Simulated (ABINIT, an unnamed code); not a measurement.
# Lattice dynamics of Gd (Gadolinium) in two programs

Aim: the phonon dispersion of Gd (Gadolinium), checked by a second program.

Method: DFT PBE, scalar-relativistic, plane waves, PseudoDojo norm-conserving, 4f in core pseudopotentials, in ABINIT 10.8.3.

## 1. The starting structure

The structure is hexagonal, space group P6_3/mmc (No. 194). The conventional cell has a = 3.636 Å, b = 3.636 Å, c = 5.783 Å, α = 90.00°, β = 90.00°, γ = 120.00°. Gd has 12 Gd at 3.57 to 3.64 Å nearest.

## 2. A first look

A first run with smearing and empty bands tells whether the crystal has a gap, which decides between fixed occupations and smearing later on.

probe.abi reads:

```
# ground state
tolvrs 1.0d-08
prtden 1
prtwf 1

# basis, mesh and filling
ecut 22.0
ngkpt 6 6 4
nshiftk 1
shiftk 0.0 0.0 0.0
istwfk *1
occopt 7
tsmear 0.005
nband 18
nstep 100
diemac 9.0
prtebands 0
prtgsr 0

# cell and atoms
acell 3*1.0 Angstrom
rprim 
    3.636 0.0 0.0
    -1.818 3.148868368 0.0
    0.0 0.0 5.7826
ntypat 1
znucl 64
natom 2
typat 1 1
xred 
    1/3 2/3 0.25
    2/3 1/3 0.75
pp_dirpath "./pseudo"
pseudos "Gd.upf"
```

Launch:

```console
OMP_NUM_THREADS=1 mpirun -n 16 abinit probe.abi > probe.log
```

Numbers of over 12 decimals in the logs are rounded to 6 here.

probe.abo, the main output file:

```text
[banners, grids, parts of the stress and lines that vanish by symmetry left out]
- input  file    -> probe.abi
- output file    -> probe.abo
- root for input  files -> probei
[...]
Symmetries : space group P6_3/m m c (#194); Bravais hP (primitive hexag.)
[...]
mpw =        2238          nfft =       43200          nkpt =          21
[...]
== DATASET  1 ==================================================================
[...]
-    --> not optimal distribution: autoparal keyword recommended in input file <--
[...]
cutoff_energies: {ecut:  22.0, pawecutdg:  -1.0, }
[...]
ETOT  1  -83.102882832536    -8.310E+01 8.235E+00 5.100E+00
 ETOT  2  -83.207234862337    -1.044E-01 3.073E+00 4.644E-01
 ETOT  3  -83.207500215426    -2.654E-04 1.228E+00 1.577E-02
 ETOT  4  -83.207515516424    -1.530E-05 4.168E-01 3.133E-04
 ETOT  5  -83.207516765252    -1.249E-06 3.245E-01 3.654E-06
 ETOT  6  -83.207516888049    -1.228E-07 3.199E-01 1.444E-07
 ETOT  7  -83.207516901180    -1.313E-08 3.566E-01 1.611E-08
 ETOT  8  -83.207516902662    -1.482E-09 2.061E-01 1.442E-09
 At SCF step    8       vres2   =  1.44E-09 < tolvrs=  1.00E-08 =>converged.
[...]
sigma(1 1)=  1.33122063E-05  sigma(3 2)=  0.00000000E+00
  sigma(2 2)=  1.33122069E-05  sigma(3 1)=  0.00000000E+00
  sigma(3 3)=  2.98279371E-05  sigma(2 1)=  0.00000000E+00
[...]
convergence: {deltae: -1.482E-09, res2:  1.442E-09, residm:  2.061E-01, diffor: null, }
etotal    :  -8.32075169E+01
[...]
sigma(1 1)=  1.33122063E-05  sigma(3 2)=  0.00000000E+00
  sigma(2 2)=  1.33122069E-05  sigma(3 1)=  0.00000000E+00
  sigma(3 3)=  2.98279371E-05  sigma(2 1)=  0.00000000E+00
[...]
- sigma(1 1)=  3.91658630E-01  sigma(3 2)=  0.00000000E+00
- sigma(2 2)=  3.91658649E-01  sigma(3 1)=  0.00000000E+00
- sigma(3 3)=  8.77568206E-01  sigma(2 1)=  0.00000000E+00
[...]
fcart      3.9188297254E-29 -6.7876121910E-29 -0.0000000000E+00
           strten      1.3312206253E-05  1.3312206913E-05  2.9827937051E-05
================================================================================

[key lines of the parts left out:]
pressure_GPa:  -5.5363E-01
```

Run time: 4.6 s. Hardware: 16 MPI ranks of Arm Neoverse V1, shared host.

Numbers from this step:

* volume per atom: 33.10 Å³
* pressure: -0.5536 GPa
* gap on the k-mesh: 0 eV

No gap opens on this mesh, so smearing is kept; the printed pressure holds the stress of the finite basis too.

## 3. Relaxation

The harmonic expansion needs vanishing forces, and a free crystal bears no stress, so cell and atoms are brought to rest. Stress is more sensitive to the basis than forces are: the last 3 Ha under the cutoff are smoothed with ecutsm, and the cutoff is raised above that of the later runs.

relax.abi reads:

```
# relaxation
ionmov 2
optcell 2
dilatmx 1.08
ntime 40
tolmxf 1.0d-05
tolvrs 1.0d-14
prtwf 0
prtden 0
chksymtnons 0

# basis, mesh and filling
ecut 28.0
ecutsm 3.0
ngkpt 12 12 6
nshiftk 1
shiftk 0.0 0.0 0.0
istwfk *1
occopt 7
tsmear 0.01
nband 18
nstep 100
diemac 1000000.0
prtebands 0
prtgsr 0

# cell and atoms
acell 3*1.0 Angstrom
rprim 
    3.636 0.0 0.0
    -1.818 3.148868368 0.0
    0.0 0.0 5.7826
ntypat 1
znucl 64
natom 2
typat 1 1
xred 
    1/3 2/3 0.25
    2/3 1/3 0.75
pp_dirpath "./pseudo"
pseudos "Gd.upf"
```

Launch:

```console
OMP_NUM_THREADS=1 mpirun -n 16 abinit relax.abi > relax.log
```

relax.abo, the main output file:

```text
[banners, grids, parts of the stress and lines that vanish by symmetry left out]
- input  file    -> relax.abi
- output file    -> relax.abo
- root for input  files -> relaxi
[...]
Symmetries : space group P6_3/m m c (#194); Bravais hP (primitive hexag.)
[...]
mpw =        4012          nfft =       77760          nkpt =          76
[...]
== DATASET  1 ==================================================================
[...]
cutoff_energies: {ecut:  28.0, pawecutdg:  -1.0, }
[...]
ETOT  1  -83.071572831928    -8.307E+01 2.016E+01 1.129E+01
 ETOT  2  -83.209044780621    -1.375E-01 5.236E+00 1.263E+00
 ETOT  3  -83.209411573406    -3.668E-04 1.169E+00 6.998E-02
 ETOT  4  -83.209436080460    -2.451E-05 1.105E+00 1.269E-03
 ETOT  5  -83.209437814846    -1.734E-06 8.860E-02 1.197E-05
[...]
At SCF step   13       vres2   =  9.34E-15 < tolvrs=  1.00E-14 =>converged.
[...]
sigma(1 1)=  6.58752136E-06  sigma(3 2)=  0.00000000E+00
  sigma(2 2)=  6.58752202E-06  sigma(3 1)=  0.00000000E+00
  sigma(3 3)=  2.14589056E-05  sigma(2 1)=  0.00000000E+00
[...]
convergence: {deltae: -2.132E-13, res2:  9.343E-15, residm:  1.197E-02, diffor: null, }
etotal    :  -8.32094380E+01
[...]
ETOT  1  -83.209441559476    -8.321E+01 2.254E+01 2.366E-02
[...]
At SCF step   10       vres2   =  1.89E-15 < tolvrs=  1.00E-14 =>converged.
[...]
sigma(1 1)=  5.52353676E-06  sigma(3 2)=  0.00000000E+00
  sigma(2 2)=  5.52353742E-06  sigma(3 1)=  0.00000000E+00
  sigma(3 3)=  1.95538885E-05  sigma(2 1)=  0.00000000E+00
[...]
convergence: {deltae: -1.279E-13, res2:  1.891E-15, residm:  2.274E-03, diffor: null, }
etotal    :  -8.32094450E+01
[...]
ETOT  1  -83.209206334615    -8.321E+01 1.455E+01 1.850E+00
[...]
At SCF step   11       vres2   =  7.02E-15 < tolvrs=  1.00E-14 =>converged.
[...]
sigma(1 1)= -3.89011765E-06  sigma(3 2)=  0.00000000E+00
  sigma(2 2)= -3.89011698E-06  sigma(3 1)=  0.00000000E+00
  sigma(3 3)=  2.14938046E-06  sigma(2 1)=  0.00000000E+00
[...]
convergence: {deltae: -5.684E-14, res2:  7.017E-15, residm:  4.354E-03, diffor: null, }
etotal    :  -8.32094746E+01
[...]
ETOT  1  -83.209474934850    -8.321E+01 6.123E-03 5.391E-04
[...]
At SCF step    9       vres2   =  2.78E-16 < tolvrs=  1.00E-14 =>converged.
[...]
sigma(1 1)= -3.65690186E-06  sigma(3 2)=  0.00000000E+00
  sigma(2 2)= -3.65690119E-06  sigma(3 1)=  0.00000000E+00
  sigma(3 3)=  2.06650301E-06  sigma(2 1)=  0.00000000E+00
[...]
convergence: {deltae: -3.126E-13, res2:  2.779E-16, residm:  6.194E-04, diffor: null, }
etotal    :  -8.32094750E+01
[...]
ETOT  1  -83.209451066806    -8.321E+01 1.737E+00 1.455E-01
[...]
ETOT  9  -83.209478723296    -6.253E-13 1.480E-03 4.207E-14
 ETOT 10  -83.209478723296     3.837E-13 2.166E-03 5.408E-15
 At SCF step   10       vres2   =  5.41E-15 < tolvrs=  1.00E-14 =>converged.
[...]
sigma(1 1)= -8.96734506E-09  sigma(3 2)=  0.00000000E+00
  sigma(2 2)= -8.96667487E-09  sigma(3 1)=  0.00000000E+00
  sigma(3 3)= -1.17671768E-08  sigma(2 1)=  0.00000000E+00
[...]
convergence: {deltae:  3.837E-13, res2:  5.408E-15, residm:  2.166E-03, diffor: null, }
etotal    :  -8.32094787E+01
[...]
At Broyd/MD step   5, gradients are converged :
[...]
sigma(1 1)= -8.96734506E-09  sigma(3 2)=  0.00000000E+00
  sigma(2 2)= -8.96667487E-09  sigma(3 1)=  0.00000000E+00
  sigma(3 3)= -1.17671768E-08  sigma(2 1)=  0.00000000E+00
[...]
- sigma(1 1)= -2.63828400E-04  sigma(3 2)=  0.00000000E+00
- sigma(2 2)= -2.63808683E-04  sigma(3 1)=  0.00000000E+00
- sigma(3 3)= -3.46202295E-04  sigma(2 1)=  0.00000000E+00
[...]
fcart     -1.1756440346E-28 -6.7875839987E-29 -0.0000000000E+00
           strten     -8.9673450575E-09 -8.9666748705E-09 -1.1767176821E-08
================================================================================

[key lines of the parts left out:]
pressure_GPa:   2.9128E-04
Total energy (etotal) [Ha]= -8.32094787232956E+01
```

Elapsed: 69 s, on 16 MPI ranks.

Step by step:

```tsv
step	energy less that of the first step (eV)	largest force (eV/Å)	volume (Å³)
1	0.0000	0.0000	66.21
2	-0.0002	0.0000	66.14
3	-0.0010	0.0000	65.54
4	-0.0010	0.0000	65.54
5	-0.0011	0.0000	65.65
```

```tsv
conventional cell, symmetrised	before	after	change
a (Å)	3.636	3.636	+0.0 %
b (Å)	3.636	3.636	+0.0 %
c (Å)	5.783	5.734	-0.8 %
volume (Å³/atom)	33.10	32.82	-0.8 %
```

The relaxed structure:

```
Gd
1.0
     3.63602    0.00000    0.00000
    -1.81801    3.14888    0.00000
     0.00000    0.00000    5.73377
Gd
2
Direct
  0.33333 0.66667 0.25000
  0.66667 0.33333 0.75000
```

Read from the output:

| Property | Result |
| --- | --- |
| volume per atom | 32.82 Å³ |
| pressure | 2.91e-4 GPa |

The volume changes by -0.8 % in this run and stands -0.8 % from the first cell.

## 4. Self-consistent run for the response

The response is built on these wavefunctions, so the potential is converged far more tightly than an energy would need. Smearing stays on, as the first look found no gap above 0.3 eV.

gs.abi reads:

```
# ground state
tolvrs 1.0d-16
prtden 1
prtwf 1

# basis, mesh and filling
ecut 22.0
ngkpt 12 12 6
nshiftk 1
shiftk 0.0 0.0 0.0
istwfk *1
occopt 7
tsmear 0.01
nband 18
nstep 100
diemac 1000000.0
prtebands 0
prtgsr 0

# cell and atoms
acell 3*1.0 Angstrom
rprim 
    3.636015105 0.0 0.0
    -1.818007552 3.148881449 0.0
    0.0 0.0 5.733774972
ntypat 1
znucl 64
natom 2
typat 1 1
xred 
    1/3 2/3 0.25
    2/3 1/3 0.75
pp_dirpath "./pseudo"
pseudos "Gd.upf"
```

Launch:

```console
OMP_NUM_THREADS=1 mpirun -n 16 abinit gs.abi > gs.log
```

gs.abo, the main output file:

```text
[banners, grids, parts of the stress and lines that vanish by symmetry left out]
- input  file    -> gs.abi
- output file    -> gs.abo
- root for input  files -> gsi
[...]
Symmetries : space group P6_3/m m c (#194); Bravais hP (primitive hexag.)
[...]
mpw =        2214          nfft =       43200          nkpt =          76
[...]
== DATASET  1 ==================================================================
[...]
cutoff_energies: {ecut:  22.0, pawecutdg:  -1.0, }
[...]
ETOT  1  -83.102869289024    -8.310E+01 1.186E+01 5.285E+00
 ETOT  2  -83.208986980043    -1.061E-01 3.764E+00 4.009E-01
 ETOT  3  -83.209252917383    -2.659E-04 1.400E+00 1.539E-02
 ETOT  4  -83.209270248056    -1.733E-05 9.664E-01 1.547E-04
 ETOT  5  -83.209271719385    -1.471E-06 4.070E-01 2.904E-06
[...]
ETOT 16  -83.209271893694     4.405E-13 7.702E-02 2.027E-16
 ETOT 17  -83.209271893695    -3.126E-13 3.598E-02 6.101E-18
 At SCF step   17       vres2   =  6.10E-18 < tolvrs=  1.00E-16 =>converged.
[...]
sigma(1 1)=  7.35366384E-06  sigma(3 2)=  0.00000000E+00
  sigma(2 2)=  7.35366582E-06  sigma(3 1)=  0.00000000E+00
  sigma(3 3)=  7.36273292E-06  sigma(2 1)= -1.04689992E-12
[...]
convergence: {deltae: -3.126E-13, res2:  6.101E-18, residm:  3.598E-02, diffor: null, }
etotal    :  -8.32092719E+01
[...]
sigma(1 1)=  7.35366384E-06  sigma(3 2)=  0.00000000E+00
  sigma(2 2)=  7.35366582E-06  sigma(3 1)=  0.00000000E+00
  sigma(3 3)=  7.36273292E-06  sigma(2 1)= -1.04689992E-12
[...]
- sigma(1 1)=  2.16352260E-01  sigma(3 2)=  0.00000000E+00
- sigma(2 2)=  2.16352318E-01  sigma(3 1)=  0.00000000E+00
- sigma(3 3)=  2.16619081E-01  sigma(2 1)= -3.08008589E-08
[...]
fcart      1.4107728404E-27  6.3350783923E-28 -0.0000000000E+00
           strten      7.3536638357E-06  7.3536658204E-06  7.3627329186E-06
================================================================================

[key lines of the parts left out:]
pressure_GPa:  -2.1644E-01
```

Elapsed: 14 s, on 16 MPI ranks.

Numbers from this step:

```
pressure : -0.2164 GPa
```

The cell stands at -0.22 GPa: the relaxation ran with a smoothed and higher cutoff, and the difference is a stress of the finite basis.

[end of part 1 of 4]

[Host names and launcher messages were left out of these logs when they were recorded.]

[Logs are printed without paths, hosts, clocks, repeated set-up lines and the standing remarks that a program may print on its own settings, such as how far it seeks lower states.]

[Hosts, paths, dates, database ids (printed as entryN), source tags and the programs' standing remarks are cut or masked in the printed files.]
